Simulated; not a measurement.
# CrO2: which magnetic order is lowest, part 2 of 2

Does CrO2 prefer parallel or opposed moments?

Plane-wave spin-polarised DFT; first run at PBEsol with U = 3.5 eV on Cr d; each input names its own settings.

So far, largest site moment (μB): step 2 (order 1, typed as ferro ++) 1.98; step 3 (run 2 (antiferro +−)) 1.75; step 4 (start 3: antiferro q=(0,1/2,0) +−+−) 1.89; step 5 (start 4: antiferro q=(0,0,1/2) +−+−) 1.82.

### 6. Start 5: antiferro q=(1/2,1/2,1/2) +−+−

Level of this step: PBEsol with U = 3.5 eV on Cr d; plane-wave spin-polarised DFT, collinear, default PAW files, self-consistent single point.

To compare like with like, the orbital state of the lowest run so far is carried over.

The cell is doubled to 12 atoms to hold this order.

This run holds the same structure in another cell (a 4.421 → 8.842 Å, b 4.421 → 6.252 Å, c 5.834 → 5.297 Å, α 90.0 → 53.8°, β 90.0 → 33.4°, γ 90.0 → 45.0°).

input.yaml

```yaml
crystal:
  lattice:
    - [8.842, 0.0, 0.0]
    - [4.421, 4.421, 0.0]
    - [4.421, 0.0, 2.917]
  atoms:
    - { symbol: Cr, position: [0.0, 0.0, 0.0], spin: 3.0 }
    - { symbol: Cr, position: [0.5, 0.0, 0.0], spin: -3.0 }
    - { symbol: Cr, position: [0.75, 0.5, 0.5], spin: 3.0 }
    - { symbol: Cr, position: [0.25, 0.5, 0.5], spin: -3.0 }
    - { symbol: O, position: [0.0, 0.301, 0.0] }
    - { symbol: O, position: [0.5, 0.301, 0.0] }
    - { symbol: O, position: [0.449, 0.801, 0.5] }
    - { symbol: O, position: [0.949, 0.801, 0.5] }
    - { symbol: O, position: [0.0, 0.699, 0.0] }
    - { symbol: O, position: [0.5, 0.699, 0.0] }
    - { symbol: O, position: [0.051, 0.199, 0.5] }
    - { symbol: O, position: [0.551, 0.199, 0.5] }
magnetization:
  spin_polarized: true
kpoints:
  mp_grid: { grid: [7, 7, 14] }
hamiltonian:
  xc: pbesol
  hubbard:
    occupation_matrices:
      a0_more:
        matrix:
          - [0.8132, 0.0, 0.0, 0.0, 0.252]
          - [0.0, 0.6378, 0.2378, 0.0, 0.0]
          - [0.0, 0.2378, 0.6378, 0.0, 0.0]
          - [0.0, 0.0, 0.0, 0.6882, 0.0]
          - [0.252, 0.0, 0.0, 0.0, 0.5948]
      a0_less:
        matrix:
          - [0.1477, 0.0, 0.0, 0.0, -0.0923]
          - [0.0, 0.2039, -0.0827, 0.0, 0.0]
          - [0.0, -0.0827, 0.2039, 0.0, 0.0]
          - [0.0, 0.0, 0.0, 0.1331, 0.0]
          - [-0.0923, 0.0, 0.0, 0.0, 0.2316]
      a1_more:
        matrix:
          - [0.8132, 0.0, 0.0, 0.0, -0.252]
          - [0.0, 0.6378, -0.2378, 0.0, 0.0]
          - [0.0, -0.2378, 0.6378, 0.0, 0.0]
          - [0.0, 0.0, 0.0, 0.6882, 0.0]
          - [-0.252, 0.0, 0.0, 0.0, 0.5948]
      a1_less:
        matrix:
          - [0.1477, 0.0, 0.0, 0.0, 0.0923]
          - [0.0, 0.2039, 0.0827, 0.0, 0.0]
          - [0.0, 0.0827, 0.2039, 0.0, 0.0]
          - [0.0, 0.0, 0.0, 0.1331, 0.0]
          - [0.0923, 0.0, 0.0, 0.0, 0.2316]
    sites:
      - { site: 0, l: d, u_eff: 3.5, starting_ns: [{ spin: up, occupation_matrix: a0_more }, { spin: down, occupation_matrix: a0_less }] }
      - { site: 1, l: d, u_eff: 3.5, starting_ns: [{ spin: up, occupation_matrix: a0_less }, { spin: down, occupation_matrix: a0_more }] }
      - { site: 2, l: d, u_eff: 3.5, starting_ns: [{ spin: up, occupation_matrix: a1_more }, { spin: down, occupation_matrix: a1_less }] }
      - { site: 3, l: d, u_eff: 3.5, starting_ns: [{ spin: up, occupation_matrix: a1_less }, { spin: down, occupation_matrix: a1_more }] }
scf:
  occupations: { method: fermi_dirac, width: 0.1 }
  lower_state_search: "off"
checkpoint:
  write: ground.run
  compress: false
  write_wavefunctions: false
  write_every: 100000
```

Launch:

```
dft run input.yaml --threads 4 --pin off --max-ram 15360MiB --backend cpu --events-out ev --progress --plain --runs-dir out
```

Numbers of over 12 decimals in the logs are rounded to 6 here.

The program printed:

```text
[...]
Crystal: 12 atoms, lattice volume = 114.027 Å³
Basis set: ecut = 420 eV, 2209 PW (Γ)
Bands: 70, of which v1, the nominal top of the filled ones, is band 52 counted from 1 (51 counted from 0)
Symmetry: 8 space group operations
[...]
k-points: 80 of 686 (time reversal used)
[...]
Starting moments: Σ|m| = 12 μB on 4 of 12 sites
[...]
Free energy (F): -17874.203899 eV
[...]
Internal energy: -17874.139828 eV  (E = F + TS)
E sigma→0 (E₀):  -17874.171864 eV
Entropy (-TS):   -0.064071 eV (-5.339 meV/atom)
Fermi energy:    10.080436 eV
[...]
--- Specified on-site occupations, and those of the state reported ---
  electrons in the specified blocks: 17.1680 specified, 17.0717 found
[...]
Occupation matrices written to <dir>
[key lines of the parts left out:]
SCF converged after 15 iterations
Magnetization: 0.0000 μB (52.0000 up, 52.0000 down)
```

Elapsed: 22 s, on 4 threads of Arm Neoverse V2, shared host; peak memory 1.2 GiB; 84 s of CPU time.

The run ends antiferromagnetic, with moments up to 1.81 μB, 69.5 meV an atom above the first run in free energy.

### 7. Run 6 (antiferro q=(0,1/2,1/2) +−+−)

The shells start from the occupation matrices of the lowest run so far, in the hope that the orders share one orbital state.

The cell is doubled to 12 atoms to hold this order.

This run holds the same structure in another cell (a 8.842 → 4.421 Å, b 6.252 → 8.842 Å, α 53.8 → 33.4°, β 33.4 → 90.0°, γ 45.0 → 90.0°).

input.yaml, the sections that differ from step 6:

```yaml
crystal:
  lattice:
    - [4.421, 0.0, 0.0]
    - [0.0, 8.842, 0.0]
    - [0.0, 4.421, 2.917]
  atoms:
    - { symbol: Cr, position: [0.0, 0.0, 0.0], spin: 3.0 }
    - { symbol: Cr, position: [0.0, 0.5, 0.0], spin: -3.0 }
    - { symbol: Cr, position: [0.5, 0.0, 0.5], spin: 3.0 }
    - { symbol: Cr, position: [0.5, 0.5, 0.5], spin: -3.0 }
    - { symbol: O, position: [0.301, 0.1505, 0.0] }
    - { symbol: O, position: [0.301, 0.6505, 0.0] }
    - { symbol: O, position: [0.199, 0.1505, 0.5] }
    - { symbol: O, position: [0.199, 0.6505, 0.5] }
    - { symbol: O, position: [0.699, 0.3495, 0.0] }
    - { symbol: O, position: [0.699, 0.8495, 0.0] }
    - { symbol: O, position: [0.801, 0.8495, 0.5] }
    - { symbol: O, position: [0.801, 0.3495, 0.5] }
kpoints:
  mp_grid: { grid: [7, 6, 10] }
# magnetization, hamiltonian, scf, checkpoint: as in step 6
```

The program printed:

```text
[...]
Crystal: 12 atoms, lattice volume = 114.027 Å³
Basis set: ecut = 420 eV, 2241 PW (Γ)
Bands: 70, of which v1, the nominal top of the filled ones, is band 52 counted from 1 (51 counted from 0)
Symmetry: 4 space group operations
[...]
k-points: 128 of 420
[...]
Starting moments: Σ|m| = 12 μB on 4 of 12 sites
[...]
Free energy (F): -17874.190206 eV
[...]
Internal energy: -17874.116595 eV  (E = F + TS)
E sigma→0 (E₀):  -17874.153400 eV
Entropy (-TS):   -0.073611 eV (-6.134 meV/atom)
Fermi energy:    10.085274 eV
[...]
--- Specified on-site occupations, and those of the state reported ---
  electrons in the specified blocks: 17.1680 specified, 17.0739 found
[...]
Occupation matrices written to <dir>
[key lines of the parts left out:]
SCF converged after 16 iterations
Magnetization: 0.0000 μB (52.0000 up, 52.0000 down)
```

Elapsed: 25 s, on 4 threads; peak memory 1.7 GiB; 94 s of CPU time.

The run ends antiferromagnetic, with moments up to 1.81 μB, 70.6 meV an atom above the first run in free energy.

### 8. Energies of the orders

Lowest of the starts tried; no proof of the ground state. Ranking, by row:

```tsv
typed order	final state	order kept	energy over the lowest (meV an atom)	energy (meV a magnetic atom)	largest moment (μB)	net moment (μB a cell)	atoms
ferro ++	ferromagnetic	yes	0	0	1.976	4	6
antiferro q=(0,1/2,0) +-+-	antiferromagnetic	yes	44.83	134.5	1.894	0	12
antiferro q=(1/2,1/2,1/2) +-+-	antiferromagnetic	yes	69.48	208.5	1.814	0	12
antiferro q=(0,1/2,1/2) +-+-	antiferromagnetic	yes	70.63	211.9	1.814	0	12
antiferro q=(0,0,1/2) +-+-	antiferromagnetic	yes	71.85	215.5	1.818	0	12
antiferro +-	antiferromagnetic	yes	93.34	280	1.749	0	6
```

### 9. Against a Heisenberg model

Couplings from a run on the lowest state (constrained moments), the nearest shells, then any above a tenth of the largest J:

```tsv
pair	distance (Å)	mean J (meV)	range within the shell (meV)
Cr–Cr	2.92	18.0	0
Cr–Cr	3.45	14.7	0
Cr–Cr	4.42	1.44	0
Cr–Cr	5.30	0.863	0
Cr–Cr	5.38	-0.155	0
Cr–Cr	5.83	-0.532	0
Cr–Cr	6.25	-0.784	0.36
Cr–Cr	6.90	-0.0317	0.030
```

With E = −Σ J e·e over ordered pairs, summed pair by pair out to 10.68 Å, the orders cost (meV a magnetic atom):

```tsv
typed order	self-consistent	from the couplings
ferro ++	0.0	0.0
antiferro q=(0,1/2,0) +-+-	134.5	123.5
antiferro q=(1/2,1/2,1/2) +-+-	208.5	199.6
antiferro q=(0,1/2,1/2) +-+-	211.9	196.1
antiferro q=(0,0,1/2) +-+-	215.5	201.7
antiferro +-	280.0	233.0
```

### 10. What came out

```json
{
 "lowest state found": "ferromagnetic (typed ferro ++)",
 "largest site moment in that state": "1.98 μB",
 "net moment a cell in that state": "4 μB",
 "next state": "antiferromagnetic, 135 meV a magnetic atom higher"
}
```

What this shows: Of the runs that finished, the ferromagnetic state from the start «ferro ++» lies lowest, with moments up to 1.98 μB, 135 meV a magnetic atom below the next, an antiferromagnetic state. The couplings rank the orders otherwise than the self-consistent runs; why was not tested.

To bear in mind: The k meshes of the cells are not all equivalent, which blurs small differences. Only free energies at a smearing of 0.1 eV are compared; with states at the Fermi level the differences shift at zero width. Only 6 distinct collinear end states were compared; further patterns, canted and longer-period orders are not in the ranking. The cell is a database entry; whether it is the phase that this substance takes at low temperature was not checked, so the results belong to this structure alone. This state has no gap, for one spin at least. Whether the real crystal is a metal was not checked: correlation or a distortion that this level or cell lacks can open a gap in such compounds, and a U can create order in a metal.

[Logs and program files are shortened in this print: banners, set-up blocks, solver, clock and traceback lines can be left out without a mark of their own.]

[Logs are printed without paths, hosts, clocks, repeated set-up lines and the standing remarks that a program may print on its own settings, such as how far it seeks lower states.]

[Hosts, paths, dates, database ids (printed as entryN), source tags and the programs' standing remarks are cut or masked in the printed files.]

[Where a cell is said to come from a database of computed structures, the database is the Materials Project.]
